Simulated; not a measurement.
# Charge state 0 of V_Al in Al2O3 (R-3c), part 2 of 2

How does the lattice of Al2O3 (R-3c) respond to V_Al at charge 0, and which states lie at the filling edge? The model is a cell of 80 host atoms with 1 Al taken out.

Plane-wave PAW DFT, PBEsol and r2SCAN; relaxation and single points of a defect supercell.

So far: The structure; Relaxation, PBEsol.

## (3) Single point

Level of this step: plane-wave PAW DFT, PBEsol; single point of a neutral defect supercell on the structure relaxed with PBEsol; PAW set soft_1.

The relaxed structure is kept and the sampling changed to a 2×2×2 shifted mesh. This run also reports how far each state near the gap is spread, and the spin density at the nuclei.

The sampling is now a 2×2×2 shifted mesh.

Input file q0_M1.point/input.yaml:

```yaml
crystal:
  checkpoint: "../q0_M1.relax.run"
  host: checkpoint
basis:
  ecutwfc: 420
  xc_grid: 2
hamiltonian:
  xc: pbesol
  pseudopotentials: { kind: paw, paw: { folder: soft_1 }, xc_functional: pbe }
kpoints:
  mp_grid: { grid: [2, 2, 2], shift: [0.5, 0.5, 0.5] }
magnetization:
  spin_polarized: true
  initial_magnetization: 1
  spin_locking: { lock_magnetization: hard }
scf:
  occupations: { method: fermi_dirac, width: 0.01 }
  max_iter: 100
output:
  forces: true
  eigenvalues: true
  charged_corrections:
    epsilon: [3.29, 3.29, 3.26]
    static_epsilon: [9.66, 9.66, 11.75]
    defect_position: [0.426023, 0.426023, 0.426023]
  eigenstates: { localisation: true }
  populations: true
  efg: {}
checkpoint:
  read: "../q0_M1.relax.run"
  write: "../q0_M1.point.run"
  compress: false
  write_wavefunctions: false
  write_every: 100000
```

Command:

```console
$ dft run input.yaml --threads 4 --pin off --max-ram 7536MiB --backend cpu --events-out ev --progress --plain --runs-dir out
```

Numbers of over 12 decimals in the logs are rounded to 6 here.

Log:

```text
[...]
crystal.checkpoint: the structure is that of <dir>, a `relax` run, at its step 9: its result, under pbesol at a charge of 0 e; 79 atoms read, 0 with a starting moment; crystal.structure_sha256 for this input is
[...]
Crystal: 79 atoms, lattice volume = 684.717 Å³
Basis set: ecut = 420 eV, 13355 PW (Γ), exchange–correlation on 144×144×144 points (8 copies of the dense FFT grid, shifted against one another)
Bands: 270, of which v1, the nominal top of the filled ones, is band 191 counted from 1 (190 counted from 0)
Symmetry: 1 space group operations
[...]
k-points: 4 of 8 (time reversal used)
[...]
Stability of the state it starts from, as read at its close in the collinear treatment: not read negative (Ritz values of 1 − χ₀K, real part plus size of imaginary part, from 1.0 to 1.2, by its mixing steps under no symmetry); [...]
Starting moments: Σ|m| = 1 μB on 79 of 79 sites; this step starts from the density that it was given
[...]
iter 1 solved again at ethr=2.17e-5 eV; its pass at ethr=3.10e-3 eV (dr2=8.28e-2 eV) is discarded
[...]
SCF iter  16: F=-43294.164820 eV  HF=-43294.164820 eV  |F-HF|=6.91e-10  |Δ(HF+E_count)|=  4.87e-10  Δρ=6.78e-7 (↑6.78e-7 ↓5.15e-7)  dr2=4.80e-9  dr2_m=1.11e-9  M=1.000 μB ∫|m|=2.823 μB  ethr=1.09e-11  ⟨swp⟩=2.1  Hψ=3522  notcnv=0
SCF 1 converged in 16 iterations: F = -43294.164820 eV  dr2 = 4.80e-9
[...]
SCF converged after 16 iterations
[...]
Magnetization: 1.0000 μB (191.0000 up, 190.0000 down)
Absolute magnetization: 2.8267 μB (∫|ρ↑−ρ↓|, with the PAW one-centre terms)
[...]
Per-site moments (μB) at R_I (Å): [(-0.000669996, 0.775118), (-4.260523274429208e-5, 0.765393), (2.0391942074820055e-5, 0.765349), [... 76 left out ...]
Free energy (F): -43294.164820 eV
[...]
Internal energy: -43294.162084 eV  (E = F + TS)
E sigma→0 (E₀):  -43294.163452 eV
Entropy (-TS):   -0.002736 eV (-0.035 meV/atom)
Fermi energy:    7.456628 (↑ 7.442378, ↓ 7.456651) eV
[...]
--- Forces (eV/Å), atoms counted from 1 ---
  atom   1  Al     0.03636815     0.00979417    -0.03438392
  atom   2  Al    -0.01153966     0.00271710     0.03169305
  [... 14 atoms left out ...]
  atom  17  O      0.04014467    -0.01163524     0.00583514
  [... 1 atom left out ...]
  atom  19  O     -0.00741223     0.03112153    -0.01677868
  [... 4 atoms left out ...]
  atom  24  O     -0.01195831    -0.02289379     0.01850664
  atom  25  O      0.01574373     0.01283083    -0.01961014
  [... 6 atoms left out ...]
  atom  32  Al     0.02550317    -0.03776500     0.02833315
  [... 13 atoms left out ...]
  atom  46  O     -0.02199515    -0.03075746     0.04438839
  [... 1 atom left out ...]
  atom  48  O      0.03005959     0.01184996    -0.02217584
  [... 3 atoms left out ...]
  atom  52  Al     0.00771173     0.02218435     0.04349682
  [... 9 atoms left out ...]
  atom  62  Al     0.00683633     0.01401583     0.00810011
  [... 17 atoms left out ...]
  max |Σ_I F_I| component: 1.66e-5 eV/Å
--- PAW observables at the nuclei: V_zz in 10²¹ V/m², potentials from the cell's mean, atoms counted from 1 ---
  atom   1  Al V_zz =    +0.320832   η = 0.2529   by run symmetry: allowed
            electrostatic potential = -1231.468383 V   contact ρ = 10081.416548 e/Å³   contact ρ_s (e/Å³): all electrons -0.037177, valence -0.037912
  [... 30 lines on atoms farther from the defect left out ...]
  atom  17  O  V_zz =    -2.464428   η = 0.8233   by run symmetry: allowed
[...]
atom  19  O  V_zz =    +8.933970   η = 0.4547   by run symmetry: allowed
[...]
atom  24  O  V_zz =    -1.601090   η = 0.2801   by run symmetry: allowed
[...]
atom  25  O  V_zz =    +8.933854   η = 0.4748   by run symmetry: allowed
[...]
atom  32  Al V_zz =    +0.641218   η = 0.9560   by run symmetry: allowed
[...]
atom  46  O  V_zz =    -1.621699   η = 0.3310   by run symmetry: allowed
[...]
atom  48  O  V_zz =    +7.717233   η = 0.5315   by run symmetry: allowed
[...]
atom  52  Al V_zz =    +0.645389   η = 0.7149   by run symmetry: allowed
[...]
atom  62  Al V_zz =    -0.687235   η = 0.7877   by run symmetry: allowed
[...]
--- Band table (eV; the first three rows and the last of 8) ---
[...]
[... further k-points left out ...]
--- Löwdin populations: 79 sites ---
  site symbol       q [e]    m [muB]
     0     Al      1.7462    -0.0045
     1     Al      1.7461    -0.0004
  [... 14 atoms left out ...]
    16      O      6.6791     0.2717
  [... 1 atom left out ...]
    18      O      6.5941     0.4564
  [... 4 atoms left out ...]
    23      O      6.7046    -0.1806
    24      O      6.5950    -0.4418
  [... 6 atoms left out ...]
    31     Al      1.7324    -0.0048
  [... 13 atoms left out ...]
    45      O      6.7067     0.1983
  [... 1 atom left out ...]
    47      O      6.6146     0.4106
  [... 3 atoms left out ...]
    51     Al      1.7330    -0.0123
  [... 9 atoms left out ...]
    61     Al      1.7319     0.0036
  [... 17 atoms left out ...]
  spilling = 0.007816 (of n_electrons = 381.000000)
```

It took 2.2 min on 4 threads of Intel Xeon Platinum 8259CL at 2.50GHz (Skylake/Cascade Lake), shared host; peak memory 4 GiB; 7.9 min of CPU time.

Under PBEsol at a 2×2×2 shifted mesh the largest force component on this structure is 0.08 eV/Å.

States next to the filling edge at the first k-point, on the run's own zero (eigenstates.tsv). The participation number counts the atoms that a state is spread over, of 79; bands count from 0.

```tsv
spin	band	energy (eV)	occupation	participation	largest share on	share
down	184	6.960	1.00	37.4	O48	0.06
down	185	7.016	1.00	31.8	O8	0.08
down	186	7.061	1.00	31.9	O5	0.08
down	187	7.170	1.00	19.1	O24	0.17
down	188	7.279	1.00	19.7	O19	0.11
down	189	7.440	0.84	6.5	O46	0.28
down	190	7.505	0.01	10.7	O17	0.18
down	191	7.678	0.00	5.9	O19	0.28
down	192	13.664	0.00	77.7	O67	0.02
down	193	15.134	0.00	77.4	O26	0.02
down	194	16.144	0.00	66.2	Al71	0.02
up	185	6.944	1.00	27.3	O5	0.13
up	186	7.006	1.00	30.7	O9	0.09
up	187	7.046	1.00	29.8	O17	0.10
up	188	7.120	1.00	39.8	O8	0.07
up	189	7.184	1.00	14.5	O46	0.22
up	190	7.354	1.00	6.4	O24	0.35
up	191	7.562	0.00	4.6	O25	0.42
up	192	13.653	0.00	77.7	O36	0.02
up	193	15.122	0.00	77.4	O47	0.02
up	194	16.137	0.00	66.3	Al71	0.02
up	195	16.350	0.00	57.8	O49	0.03
```

Löwdin populations of the atoms near the centre, and their excess over far atoms of the same element, which can also hold differences between inequivalent host sites (the log counts sites from 0):

```tsv
atom	distance from the centre (Å)	electrons	excess
O48	2.03	6.615	-0.153
O19	2.03	6.594	-0.174
O25	2.05	6.595	-0.173
O24	2.09	6.705	-0.063
O17	2.10	6.679	-0.089
O46	2.13	6.707	-0.061
Al1	2.51	1.746	0.001
Al32	2.71	1.732	-0.013
```

The largest moments in the atoms' spheres: O19 0.36, O25 -0.35, O48 0.33, O17 0.21, O46 0.15, O24 -0.14 μB.

## (4) Single point, r2SCAN

r2SCAN on the same structure is run to see how far the result rests on the functional, though not on the errors that semilocal functionals share; the sampling changes too, to one point at (¼, ¼, ¼), so differences hold both changes.

The sampling is now one point at (¼, ¼, ¼).

Input file q0_M1.r2scan/input.yaml:

```yaml
crystal:
  checkpoint: "../q0_M1.relax.run"
  host: checkpoint
basis:
  ecutwfc: 500
  xc_grid: 2
hamiltonian:
  xc: r2scan
  pseudopotentials: { kind: paw, paw: { folder: soft_1 } }
kpoints:
  mp_grid: { grid: [1, 1, 1], shift: [0.25, 0.25, 0.25] }
magnetization:
  spin_polarized: true
  initial_magnetization: 1
  spin_locking: { lock_magnetization: hard }
scf:
  occupations: { method: fermi_dirac, width: 0.01 }
  max_iter: 100
output:
  forces: true
  eigenvalues: true
  charged_corrections:
    epsilon: [3.29, 3.29, 3.26]
    static_epsilon: [9.66, 9.66, 11.75]
    defect_position: [0.426023, 0.426023, 0.426023]
checkpoint:
  write: "../q0_M1.r2scan.run"
  compress: false
  write_wavefunctions: false
  write_every: 100000
```

Log:

```text
[...]
Warning: This run holds its total moment fixed (magnetization.spin_locking.lock_magnetization: hard) and mixes its density by anderson or broyden (scf.mixing.algorithm, typed or taken by auto). [...]
[...]
Crystal: 79 atoms, lattice volume = 684.717 Å³
Basis set: ecut = 500 eV, 17407 PW (Γ), exchange–correlation on 150×150×150 points (8 copies of the dense FFT grid, shifted against one another)
Bands: 270, of which v1, the nominal top of the filled ones, is band 191 counted from 1 (190 counted from 0)
Symmetry: 1 space group operations
[...]
k-points: 1
[...]
Starting moments: Σ|m| = 1.55383 μB on 5 of 79 sites
[...]
Fermi energy:    7.381270 (↑ 7.370656, ↓ 7.381271) eV
[...]
--- Forces (eV/Å), atoms counted from 1 ---
  atom   1  Al    -0.04802255     0.09210292     0.05702463
  atom   2  Al    -0.01146203    -0.01038238    -0.04064235
  [... 14 atoms left out ...]
  atom  17  O      0.03977146    -0.08621314     0.09909140
  [... 1 atom left out ...]
  atom  19  O      0.03331591    -0.04400233    -0.02295071
  [... 4 atoms left out ...]
  atom  24  O     -0.05038987    -0.02312527     0.10010085
  atom  25  O     -0.05890554     0.03547753    -0.02083924
  [... 6 atoms left out ...]
  atom  32  Al    -0.16907700     0.09084688    -0.31581016
  [... 13 atoms left out ...]
  atom  46  O      0.03129389     0.04240619     0.10416231
  [... 1 atom left out ...]
  atom  48  O      0.02066514     0.02097281    -0.03387817
  [... 3 atoms left out ...]
  atom  52  Al     0.08075888    -0.10915466    -0.15520401
  [... 9 atoms left out ...]
  atom  62  Al     0.18537668     0.09678812    -0.34067598
  [... 17 atoms left out ...]
  max |Σ_I F_I| component: 1.32e-3 eV/Å
--- Band table (eV) ---
[...]
[key lines of the parts left out:]
SCF converged after 35 iterations
Magnetization: 1.0000 μB (191.0000 up, 190.0000 down)
Free energy (F): -44171.515126 eV
```

The job ended after 2.2 min (4 threads; peak memory 2.9 GiB).

Under r2SCAN at one point at (¼, ¼, ¼) the largest force component on this structure is 0.35 eV/Å, so it isn't at rest in these settings. Filled and empty levels lie 0.10 eV apart, against 0.05 eV under PBEsol at the same k-points.

The largest moments in the atoms' spheres: O19 0.44, O25 -0.44, O48 0.39, O17 0.23, O46 0.15, O24 -0.14 μB.

## (5) Results

* charge: 0
* total moment: 1.00 μB, locked in the input
* energy over the lowest state of this charge, uncorrected: 0.06 eV
* energy gained in the first finished relaxation of this state as set up: 2.80 eV, from the randomly displaced start
* largest displacement from the ideal sites (PBEsol): 0.20 Å
* atoms nearest to the centre (PBEsol): O 2.03, O 2.03, O 2.05, O 2.09, O 2.10, O 2.13 Å
* states at the filling edge: filled in part
* largest moment in an atom's sphere: 0.36 μB on O19; 1 other comes within a tenth of that
* largest moment in an atom's sphere: 0.44 μB on O19; 1 other comes within a tenth of that

With three holes on this vacancy, spin 3/2 (3 μB) is the likely ground state, so this state at a lower moment may be an excited one. place-levels (PBEsol) holds charge 0 at 3 μB (lowest) and 1 μB (0.06 eV over the lowest), and puts (+1/0) at 0.00 eV (with band filling) and (0/−1) at 0.57 eV above the valence top, with a gap of 6.04 eV. At charge 0 the cell relaxes by 2.80 eV from its start (a figure that depends in part on that start) in its first finished relaxation; after the last one (PBEsol) atoms stand up to 0.20 Å from the ideal sites. Another run of this charge, with another spin or start, lies 0.06 eV lower under PBEsol at a 2×2×2 shifted mesh, a margin that sampling or further relaxation can turn. The energy fell by 2.805 eV from the randomly displaced start; against the sites as typed, O25 ends farthest off, by 0.20 Å, once the mean shift is taken out. Under PBEsol at a 2×2×2 shifted mesh, some levels at the filling edge are filled in part, under a smearing of 0.01 eV. What this leaves open: PBEsol makes the gap too small and tends to spread out bound carriers.

[Logs are printed without paths, hosts, clocks, repeated set-up lines and the standing remarks that a program may print on its own settings, such as how far it seeks lower states.]

[Hosts, paths, dates, database ids (printed as entryN), source tags and the programs' standing remarks are cut or masked in the printed files.]

[A defect's name tells the site on which it was built; relaxed atoms can leave that site.]

[For some hosts the program warned that the k-mesh of the response run may be too coarse for force constants and the static dielectric constant; such warnings are not shown here.]
